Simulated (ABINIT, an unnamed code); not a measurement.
# Quasiparticle gap of Li3OBr (Pm-3m) in ABINIT, part 2 of 3

Wanted: ground state, empty states, screening and self-energy for Li3OBr (Pm-3m).

ABINIT 10.8.3.22 (patched build); LDA and many-body steps on it, plane waves. Known limits of the many-body steps: not at the basis limit; no spin-orbit coupling; coarse k mesh.

So far. Step 2 (Ground state): The gap is direct, at (0.500, 0.500, 0.000).

## Step 3: Bands along the symmetry lines

Level of this step: DFT, LDA, plane waves, norm-conserving pseudopotentials (ABINIT).

Levels along a band path, at the cheap level, show where the edges lie and whether the meshes to come will hold them.

The input, run.abi:

```
acell 3*1.0 Angstrom
rprim 
  3.948643000000 0.000000000000 0.000000000000
  0.000000000000 3.948643000000 0.000000000000
  0.000000000000 0.000000000000 3.948643000000
ntypat 3
znucl 3 35 8
natom 5
typat 1 1 1 2 3
xred 
  0.500000000000 0.000000000000 0.000000000000
  0.000000000000 0.000000000000 0.500000000000
  0.000000000000 0.500000000000 0.000000000000
  0.500000000000 0.500000000000 0.500000000000
  0.000000000000 0.000000000000 0.000000000000
pp_dirpath "pseudos"
pseudos "Li.upf, Br.upf, O.upf"
ecut 36
iscf -2
irdden 1
kptopt 0
nkpt 50
kpt 
  0.00000000 0.00000000 0.00000000
  0.00000000 0.06250000 0.00000000
  0.00000000 0.12500000 0.00000000
  0.00000000 0.18750000 0.00000000
  0.00000000 0.25000000 0.00000000
  0.00000000 0.31250000 0.00000000
  0.00000000 0.37500000 0.00000000
  0.00000000 0.43750000 0.00000000
  0.00000000 0.50000000 0.00000000
  0.06250000 0.50000000 0.00000000
  0.12500000 0.50000000 0.00000000
  0.18750000 0.50000000 0.00000000
  0.25000000 0.50000000 0.00000000
  0.31250000 0.50000000 0.00000000
  0.37500000 0.50000000 0.00000000
  0.43750000 0.50000000 0.00000000
  0.50000000 0.50000000 0.00000000
  0.43750000 0.43750000 0.00000000
  0.37500000 0.37500000 0.00000000
  0.31250000 0.31250000 0.00000000
  0.25000000 0.25000000 0.00000000
  0.18750000 0.18750000 0.00000000
  0.12500000 0.12500000 0.00000000
  0.06250000 0.06250000 0.00000000
  0.00000000 0.00000000 0.00000000
  0.06250000 0.06250000 0.06250000
  0.12500000 0.12500000 0.12500000
  0.18750000 0.18750000 0.18750000
  0.25000000 0.25000000 0.25000000
  0.31250000 0.31250000 0.31250000
  0.37500000 0.37500000 0.37500000
  0.43750000 0.43750000 0.43750000
  0.50000000 0.50000000 0.50000000
  0.43750000 0.50000000 0.43750000
  0.37500000 0.50000000 0.37500000
  0.31250000 0.50000000 0.31250000
  0.25000000 0.50000000 0.25000000
  0.18750000 0.50000000 0.18750000
  0.12500000 0.50000000 0.12500000
  0.06250000 0.50000000 0.06250000
  0.00000000 0.50000000 0.00000000
  0.50000000 0.50000000 0.50000000
  0.50000000 0.50000000 0.43750000
  0.50000000 0.50000000 0.37500000
  0.50000000 0.50000000 0.31250000
  0.50000000 0.50000000 0.25000000
  0.50000000 0.50000000 0.18750000
  0.50000000 0.50000000 0.12500000
  0.50000000 0.50000000 0.06250000
  0.50000000 0.50000000 0.00000000
istwfk *1
nband 18
nbdbuf 2
tolwfr 1e-08
nstep 40
prtwf 0
prtvol 0
indata_prefix "in"
outdata_prefix "out"
tmpdata_prefix "tmp"
```

Run with:

```bash
> abinit run.abi > log
```

Numbers of over 12 decimals in the logs are rounded to 6 here.

What it wrote:

```text
.Version 10.8.3.22 of ABINIT. v10.8.2 released Aug 2026.

 Symmetries : space group Pm -3 m (#221); Bravais cP (primitive cubic)
[... echo of the input left out ...]
== DATASET  1 ==================================================================
-   mpi_nproc: 1, omp_nthreads: -1 (-1 if OMP is not activated)

--- !DatasetInfo
iteration_state: {dtset: 1, }
dimensions: {natom: 5, nkpt: 50, mband: 18, nsppol: 1, nspinor: 1, nspden: 1, mpw: 4337, }
cutoff_energies: {ecut:  36.0, pawecutdg:  -1.0, }
electrons: {nelect:   2.20000000E+01, charge:   0.00000000E+00, occopt:   1.00000000E+00, tsmear:   1.00000000E-02, }

 Real(R)+Recip(G) space primitive vectors, cartesian coordinates (Bohr,Bohr^-1):
 R(1)=  7.4618538  0.0000000  0.0000000  G(1)=  0.1340150  0.0000000  0.0000000
 R(2)=  0.0000000  7.4618538  0.0000000  G(2)=  0.0000000  0.1340150  0.0000000
 R(3)=  0.0000000  0.0000000  7.4618538  G(3)=  0.0000000  0.0000000  0.1340150
 Unit cell volume ucvol=  4.1547052E+02 bohr^3
 Angles (23,13,12)=  9.00000000E+01  9.00000000E+01  9.00000000E+01 degrees

 getcut: wavevector=  0.0000  0.0000  0.0000  ngfft=  45  45  45
         ecut(hartree)=     36.000   => boxcut(ratio)=   2.18318

--- Pseudopotential description ------------------------------------------------
- Li Generated using ONCVPSP code by D. R. Hamann
-  3.00000   3.00000  180309                  znucl, zion, pspdat
12 -1012 1 -1 1944                            pspcod,pspxc,lmax,lloc,mmax
     nproj     2     2     0
  pspatm : epsatm=    2.61415252
         --- l  ekb(1:nproj) -->
             0   -4.854561   -1.448487
             1   -2.179236   -0.444438
 pspatm: atomic psp has been read  and splines computed

- Br Generated using ONCVPSP code by D. R. Hamann
- 35.00000   7.00000  180309                  znucl, zion, pspdat
12 -1012 2 -1 1084                            pspcod,pspxc,lmax,lloc,mmax
     nproj     2     2     2
  pspatm : epsatm=   10.24179696
         --- l  ekb(1:nproj) -->
             0    8.567727    0.916355
[...]
pspatm: atomic psp has been read  and splines computed

- O Generated using ONCVPSP code by D. R. Hamann
-  8.00000   6.00000  201201                  znucl, zion, pspdat
12 -1012 2 -1 926                             pspcod,pspxc,lmax,lloc,mmax
     nproj     2     2     1
  pspatm : epsatm=    6.27558587
         --- l  ekb(1:nproj) -->
[...]
2   -1.033686
 pspatm: atomic psp has been read  and splines computed

--------------------------------------------------------------------------------

================================================================================
 prteigrs : about to open file out_EIG
 Non-SCF case, kpt    1 (  0.00000  0.00000  0.00000), residuals and eigenvalues=
  6.46E-09  1.46E-09  5.29E-09  2.39E-09  9.08E-09  1.72E-09  2.63E-09  8.86E-09
[...]
Non-SCF case, kpt   49 (  0.50000  0.50000  0.06250), residuals and eigenvalues=
[...]
Non-SCF case, kpt   50 (  0.50000  0.50000  0.00000), residuals and eigenvalues=
[...]
-8.1644E-02  3.0757E-03  3.0166E-02  6.9058E-02  6.9058E-02  2.2534E-01
  2.8778E-01  3.3088E-01  3.3088E-01  4.6314E-01  4.6314E-01  5.7642E-01

--- !ResultsGS
iteration_state: {dtset: 1, }
comment   : Summary of ground state results
lattice_vectors:
- [  7.4618538,   0.0000000,   0.0000000, ]
- [  0.0000000,   7.4618538,   0.0000000, ]
- [  0.0000000,   0.0000000,   7.4618538, ]
lattice_lengths: [   7.46185,    7.46185,    7.46185, ]
lattice_angles: [ 90.000,  90.000,  90.000, ] # degrees, (23, 13, 12)
lattice_volume:   4.1547052E+02
convergence: {deltae:  0.000E+00, res2:  0.000E+00, residm:  9.992E-09, diffor:  0.000E+00, }
etotal    :  -5.38859351E+01
entropy   :   0.00000000E+00
fermie    :   6.90579911E-02
cartesian_stress_tensor: null
pressure_GPa: null
xred      :
- [  5.0000E-01,   0.0000E+00,   0.0000E+00, Li]
- [  0.0000E+00,   0.0000E+00,   5.0000E-01, Li]
- [  0.0000E+00,   5.0000E-01,   0.0000E+00, Li]
- [  5.0000E-01,   5.0000E-01,   5.0000E-01, Br]
- [  0.0000E+00,   0.0000E+00,   0.0000E+00,  O]
cartesian_forces: null
force_length_stats: {min: null, max: null, mean: null, }

 Integrated electronic density in atomic spheres:
 ------------------------------------------------
 Atom  Sphere_radius  Integrated_density
[...]
================================================================================

 ----iterations are completed or convergence reached----

 Mean square residual over all n,k,spin=   43.459E-10; max=  99.923E-10
 reduced coordinates (array xred) for    5 atoms
[...]
0.500000000000      0.500000000000      0.500000000000
       0.000000000000      0.000000000000      0.000000000000

 cartesian coordinates (angstrom) at end:
    1      1.974322     0.000000     0.000000
    2      0.000000     0.000000     1.974322
    3      0.000000     1.974322     0.000000
    4      1.974322     1.974322     1.974322
    5      0.000000     0.000000     0.000000
 length scales=  1.889726125908  1.889726125908  1.889726125908 bohr
              =  1.000000000000  1.000000000000  1.000000000000 angstroms
 prteigrs : about to open file out_EIG
 Eigenvalues (hartree) for nkpt=  50  k points:
 kpt#   1, nband= 18, wtk=  1.00000, kpt=  0.0000  0.0000  0.0000 (reduced coord)
[...]
kpt#   2, nband= 18, wtk=  1.00000, kpt=  0.0000  0.0625  0.0000 (reduced coord)
[...]
kpt#   3, nband= 18, wtk=  1.00000, kpt=  0.0000  0.1250  0.0000 (reduced coord)
[...]
kpt#  49, nband= 18, wtk=  1.00000, kpt=  0.5000  0.5000  0.0625 (reduced coord)
[...]
0.46190    0.58066
 kpt#  50, nband= 18, wtk=  1.00000, kpt=  0.5000  0.5000  0.0000 (reduced coord)
  -1.49721   -1.49719   -1.49719   -0.46992   -0.46137   -0.08164   -0.08164    0.00308
   0.03017    0.06906    0.06906    0.22534    0.28778    0.33088    0.33088    0.46314
   0.46314    0.57642

== END DATASET(S) ==============================================================
================================================================================

 -outvars: echo values of variables after computation  --------
            nband          18
             nkpt          50
          spgroup         221
 [... the other variables as echoed above ...]

 Calculation completed.
```

Numbers from this step:

```
gap                        : 4.253 eV
k of the valence top       : 0.5, 0.5, 0
k of the conduction bottom : 0.5, 0.5, 0
least direct gap           : 4.253 eV
```

The gap is 4.253 eV, as in the run before at this level.

Electronic bands along the path, in eV, zero at the top of the highest filled band:

```tsv
point	band 8	band 9	band 10	band 11	band 12	band 13	band 14	band 15
Γ	-2.96	-0.41	-0.41	-0.41	4.46	6.13	6.13	11.42
halfway	-2.64	-0.89	-0.72	-0.72	5.30	5.86	7.88	9.00
X	-2.10	-1.27	-1.27	-1.13	5.62	6.04	8.17	8.17
halfway	-1.95	-1.17	-0.63	-0.39	4.99	6.83	7.63	7.76
M	-1.80	-1.06	0.00	0.00	4.25	5.95	7.12	7.12
halfway	-2.37	-1.15	-0.87	-0.24	5.13	7.35	7.82	8.16
Γ	-2.96	-0.41	-0.41	-0.41	4.46	6.13	6.13	11.42
halfway	-3.03	-0.75	-0.62	-0.62	6.45	7.23	7.35	7.35
R	-3.69	-0.92	-0.92	-0.92	8.03	8.03	8.03	9.23
halfway	-3.01	-1.10	-0.50	-0.26	6.19	6.40	7.43	8.07
X	-2.10	-1.27	-1.27	-1.13	5.62	6.04	8.17	8.17
jump to R	-3.69	-0.92	-0.92	-0.92	8.03	8.03	8.03	9.23
halfway	-2.89	-0.99	-0.45	-0.45	6.52	6.68	7.43	7.43
M	-1.80	-1.06	0.00	0.00	4.25	5.95	7.12	7.12
```

## Step 4: Empty states on the mesh, 2×2×2 mesh, 45 bands

The sums over transitions need many empty states on a uniform mesh; this step solves for them.

The input, run.abi:

```
acell 3*1.0 Angstrom
rprim 
  3.948643000000 0.000000000000 0.000000000000
  0.000000000000 3.948643000000 0.000000000000
  0.000000000000 0.000000000000 3.948643000000
ntypat 3
znucl 3 35 8
natom 5
typat 1 1 1 2 3
xred 
  0.500000000000 0.000000000000 0.000000000000
  0.000000000000 0.000000000000 0.500000000000
  0.000000000000 0.500000000000 0.000000000000
  0.500000000000 0.500000000000 0.500000000000
  0.000000000000 0.000000000000 0.000000000000
pp_dirpath "pseudos"
pseudos "Li.upf, Br.upf, O.upf"
ecut 36
ngkpt 2 2 2
nshiftk 1
shiftk 0 0 0
kptopt 1
chksymbreak 0
iscf -2
irdden 1
istwfk *1
nband 45
nbdbuf 4
tolwfr 1e-09
nstep 60
prtvol 0
indata_prefix "in"
outdata_prefix "out"
tmpdata_prefix "tmp"
```

Run with:

```bash
> abinit run.abi > log
```

What it wrote:

```text
.Version 10.8.3.22 of ABINIT. v10.8.2 released Aug 2026.

 Symmetries : space group Pm -3 m (#221); Bravais cP (primitive cubic)
[... echo of the input left out ...]
== DATASET  1 ==================================================================
-   mpi_nproc: 1, omp_nthreads: -1 (-1 if OMP is not activated)

--- !DatasetInfo
iteration_state: {dtset: 1, }
dimensions: {natom: 5, nkpt: 4, mband: 45, nsppol: 1, nspinor: 1, nspden: 1, mpw: 4337, }
cutoff_energies: {ecut:  36.0, pawecutdg:  -1.0, }
electrons: {nelect:   2.20000000E+01, charge:   0.00000000E+00, occopt:   1.00000000E+00, tsmear:   1.00000000E-02, }

 Real(R)+Recip(G) space primitive vectors, cartesian coordinates (Bohr,Bohr^-1):
 R(1)=  7.4618538  0.0000000  0.0000000  G(1)=  0.1340150  0.0000000  0.0000000
 R(2)=  0.0000000  7.4618538  0.0000000  G(2)=  0.0000000  0.1340150  0.0000000
 R(3)=  0.0000000  0.0000000  7.4618538  G(3)=  0.0000000  0.0000000  0.1340150
 Unit cell volume ucvol=  4.1547052E+02 bohr^3
 Angles (23,13,12)=  9.00000000E+01  9.00000000E+01  9.00000000E+01 degrees

 getcut: wavevector=  0.0000  0.0000  0.0000  ngfft=  45  45  45
         ecut(hartree)=     36.000   => boxcut(ratio)=   2.18318

--- Pseudopotential description ------------------------------------------------
- Li Generated using ONCVPSP code by D. R. Hamann
-  3.00000   3.00000  180309                  znucl, zion, pspdat
12 -1012 1 -1 1944                            pspcod,pspxc,lmax,lloc,mmax
     nproj     2     2     0
  pspatm : epsatm=    2.61415252
         --- l  ekb(1:nproj) -->
             0   -4.854561   -1.448487
             1   -2.179236   -0.444438
 pspatm: atomic psp has been read  and splines computed

- Br Generated using ONCVPSP code by D. R. Hamann
- 35.00000   7.00000  180309                  znucl, zion, pspdat
12 -1012 2 -1 1084                            pspcod,pspxc,lmax,lloc,mmax
     nproj     2     2     2
  pspatm : epsatm=   10.24179696
         --- l  ekb(1:nproj) -->
             0    8.567727    0.916355
[...]
pspatm: atomic psp has been read  and splines computed

- O Generated using ONCVPSP code by D. R. Hamann
-  8.00000   6.00000  201201                  znucl, zion, pspdat
12 -1012 2 -1 926                             pspcod,pspxc,lmax,lloc,mmax
     nproj     2     2     1
  pspatm : epsatm=    6.27558587
         --- l  ekb(1:nproj) -->
[...]
2   -1.033686
 pspatm: atomic psp has been read  and splines computed

--------------------------------------------------------------------------------

================================================================================
 prteigrs : about to open file out_EIG
 Non-SCF case, kpt    1 (  0.00000  0.00000  0.00000), residuals and eigenvalues=
  3.66E-10  3.39E-10  4.64E-10  4.21E-10  2.77E-10  1.29E-10  2.02E-10  2.03E-10
[...]
8.86E-10  4.38E-09  6.98E-07  8.04E-08  4.33E-07
 -1.4989E+00 -1.4964E+00 -1.4964E+00 -4.8496E-01 -4.4944E-01 -3.9808E-02
 -3.9808E-02 -3.9808E-02  5.3807E-02  5.3807E-02  5.3807E-02  2.3300E-01
  2.9443E-01  2.9443E-01  4.8856E-01  4.8856E-01  4.8856E-01  4.9867E-01
  4.9867E-01  4.9867E-01  5.0160E-01  5.0160E-01  5.0160E-01  8.0543E-01
  8.0543E-01  8.2348E-01  8.2348E-01  8.2348E-01  8.2771E-01  8.2771E-01
  8.2771E-01  8.7126E-01  9.1580E-01  1.0918E+00  1.0918E+00  1.1830E+00
  1.1830E+00  1.1830E+00  1.3505E+00  1.3505E+00  1.3720E+00  1.3720E+00
[...]
prteigrs : prtvol=0 or 1, do not print more k-points.

--- !ResultsGS
iteration_state: {dtset: 1, }
comment   : Summary of ground state results
lattice_vectors:
- [  7.4618538,   0.0000000,   0.0000000, ]
- [  0.0000000,   7.4618538,   0.0000000, ]
- [  0.0000000,   0.0000000,   7.4618538, ]
lattice_lengths: [   7.46185,    7.46185,    7.46185, ]
lattice_angles: [ 90.000,  90.000,  90.000, ] # degrees, (23, 13, 12)
lattice_volume:   4.1547052E+02
convergence: {deltae:  0.000E+00, res2:  0.000E+00, residm:  9.770E-10, diffor:  0.000E+00, }
etotal    :  -5.38859351E+01
entropy   :   0.00000000E+00
fermie    :   6.90579911E-02
cartesian_stress_tensor: null
pressure_GPa: null
xred      :
- [  5.0000E-01,   0.0000E+00,   0.0000E+00, Li]
- [  0.0000E+00,   0.0000E+00,   5.0000E-01, Li]
- [  0.0000E+00,   5.0000E-01,   0.0000E+00, Li]
- [  5.0000E-01,   5.0000E-01,   5.0000E-01, Br]
- [  0.0000E+00,   0.0000E+00,   0.0000E+00,  O]
cartesian_forces: null
force_length_stats: {min: null, max: null, mean: null, }

 Integrated electronic density in atomic spheres:
 ------------------------------------------------
 Atom  Sphere_radius  Integrated_density
[...]
================================================================================

 ----iterations are completed or convergence reached----

 Mean square residual over all n,k,spin=   37.211E-11; max=  97.695E-11
 reduced coordinates (array xred) for    5 atoms
[...]
0.500000000000      0.500000000000      0.500000000000
       0.000000000000      0.000000000000      0.000000000000

 cartesian coordinates (angstrom) at end:
    1      1.974322     0.000000     0.000000
    2      0.000000     0.000000     1.974322
    3      0.000000     1.974322     0.000000
    4      1.974322     1.974322     1.974322
    5      0.000000     0.000000     0.000000
 length scales=  1.889726125908  1.889726125908  1.889726125908 bohr
              =  1.000000000000  1.000000000000  1.000000000000 angstroms
 prteigrs : about to open file out_EIG
 Eigenvalues (hartree) for nkpt=   4  k points:
 kpt#   1, nband= 45, wtk=  0.12500, kpt=  0.0000  0.0000  0.0000 (reduced coord)
[...]
0.80543    0.82348    0.82348    0.82348    0.82771    0.82771    0.82771    0.87126
   0.91580    1.09176    1.09176    1.18301    1.18301    1.18301    1.35050    1.35050
   1.37205    1.37205    1.37205    1.38767    1.38767
 prteigrs : prtvol=0 or 1, do not print more k-points.

== END DATASET(S) ==============================================================
================================================================================

 -outvars: echo values of variables after computation  --------
            nband          45
             nkpt           4
          spgroup         221
 [... the other variables as echoed above ...]

 Calculation completed.
```

Numbers from this step:

```
gap                                                           : 4.253 eV
k of the valence top                                          : 0.5, 0.5, 0
k of the conduction bottom                                    : 0.5, 0.5, 0
least direct gap                                              : 4.253 eV
k points computed                                             : 4
lowest point of the top converged band, above the valence top : 30.38 eV
```

On this mesh the gap is 4.253 eV.

## Step 5: Screening, 2×2×2 mesh, 41 bands, screening to 98 eV

The RPA dielectric matrix is built and inverted for each q.

This step: RPA screening on LDA, plane waves, norm-conserving pseudopotentials.

Changes to run.abi since step 4:

```diff
@@ -23,10 +23,11 @@
 chksymbreak 0
-iscf -2
-irdden 1
 istwfk *1
-nband 45
-nbdbuf 4
-tolwfr 1e-09
-nstep 60
-prtvol 0
+occopt 1
+irdwfk 1
+optdriver 3
+nband 41
+ecuteps 3.6
+inclvkb 2
+awtr 1
+symchi 1
 indata_prefix "in"
```

Run with:

```bash
> abinit run.abi > log
```

What it wrote:

```text
.Version 10.8.3.22 of ABINIT. v10.8.2 released Aug 2026.

 Symmetries : space group Pm -3 m (#221); Bravais cP (primitive cubic)
[... echo of the input left out ...]
== DATASET  1 ==================================================================
-   mpi_nproc: 1, omp_nthreads: -1 (-1 if OMP is not activated)

--- !DatasetInfo
iteration_state: {dtset: 1, }
dimensions: {natom: 5, nkpt: 4, mband: 41, nsppol: 1, nspinor: 1, nspden: 1, mpw: 4337, }
cutoff_energies: {ecut:  36.0, pawecutdg:  -1.0, }
electrons: {nelect:   2.20000000E+01, charge:   0.00000000E+00, occopt:   1.00000000E+00, tsmear:   1.00000000E-02, }

 SCREENING: Calculation of the susceptibility and dielectric matrices

 Based on a program developped by R.W. Godby, V. Olevano, G. Onida, and L. Reining.
 Incorporated in ABINIT by V. Olevano, G.-M. Rignanese, and M. Torrent.
.Using double precision arithmetic ; gwpc =  8

[... cell and pseudopotentials left out ...]
--------------------------------------------------------------------------------

 ==== K-mesh for the wavefunctions ====
 Number of points in the irreducible wedge :     4
[... list of points left out ...]
 Together with 48 symmetry operations and time-reversal symmetry
 yields     8 points in the full Brillouin Zone.

 ==== Q-mesh for the screening function ====
 Number of points in the irreducible wedge :     4
[... list of points left out ...]
 Together with 48 symmetry operations and time-reversal symmetry
 yields     8 points in the full Brillouin Zone.

 setmesh: FFT mesh size selected  =    27x   27x   27
          total number of points  =        19683

 vcoul_init : cutoff-mode = AUXILIARY_FUNCTION
 q-points for optical limit:   1
     1)      0.000010    0.000020    0.000030

- screening: taking advantage of time-reversal symmetry
- Maximum band index for partially occupied states nbvw = 11
- Remaining bands to be divided among processors   nbcw = 30
- Number of bands treated by each node ~30

 Number of electrons calculated from density =   22.0000; Expected =   22.0000
 average of density, n =  0.052952
 r_s =    1.6520
 omega_plasma =   22.1971 [eV]

 calculating chi0 at frequencies [eV] :
  1    0.000000E+00    0.000000E+00
  2    0.000000E+00    2.219713E+01

--------------------------------------------------------------------------------
  q-point number  1        q = ( 0.000000, 0.000000, 0.000000) [r.l.u.]
--------------------------------------------------------------------------------
[... chi0 elements left out ...]
 For q-point:  0.000010 0.000020 0.000030
  dielectric constant =   4.4521
  dielectric constant without local fields =   4.9940

  Average fulfillment of the sum rule on Im[epsilon] for q-point    1 :     40.86  [%]
[... wings left out ...]
  q-point number  2        q = ( 0.500000, 0.000000, 0.000000) [r.l.u.]
--------------------------------------------------------------------------------
[... chi0 elements left out ...]
  Average fulfillment of the sum rule on Im[epsilon] for q-point    2 :     53.15  [%]

 [... 2 further q-points ...]
```

This step gave:

```
ε∞ with local fields, on this mesh, along the program's q direction : 4.452
the same without local fields                                       : 4.994
plasma frequency                                                    : 22.20 eV
plane waves in the screening matrix                                 : 147
```

Local fields lower ε∞ by 11 %. On a Γ-centred mesh this coarse the value itself is usually too large, while a short band sum pulls it down.

[end of part 2 of 3]

[Paths, hosts, dates, memory and timing lines, banners, echoed tables and standing remarks are left out of the program output.]

[Logs are printed without paths, hosts, clocks, repeated set-up lines and the standing remarks that a program may print on its own settings, such as how far it seeks lower states.]

[Runs of the session that timed out or met a known fault of the program may be left out.]

[Hosts, paths, dates, database ids (printed as entryN), source tags and the programs' standing remarks are cut or masked in the printed files.]

[G0W0 gaps are taken among the corrected bands and points alone; a level outside them can change the order at an edge.]

[Where the unnamed code stands beside ABINIT at settings called matched, ABINIT's density can come from a denser mesh and the files from another edition; pairs whose starting gaps differed by over 0.03 eV were left out, so agreement reads better than it is.]
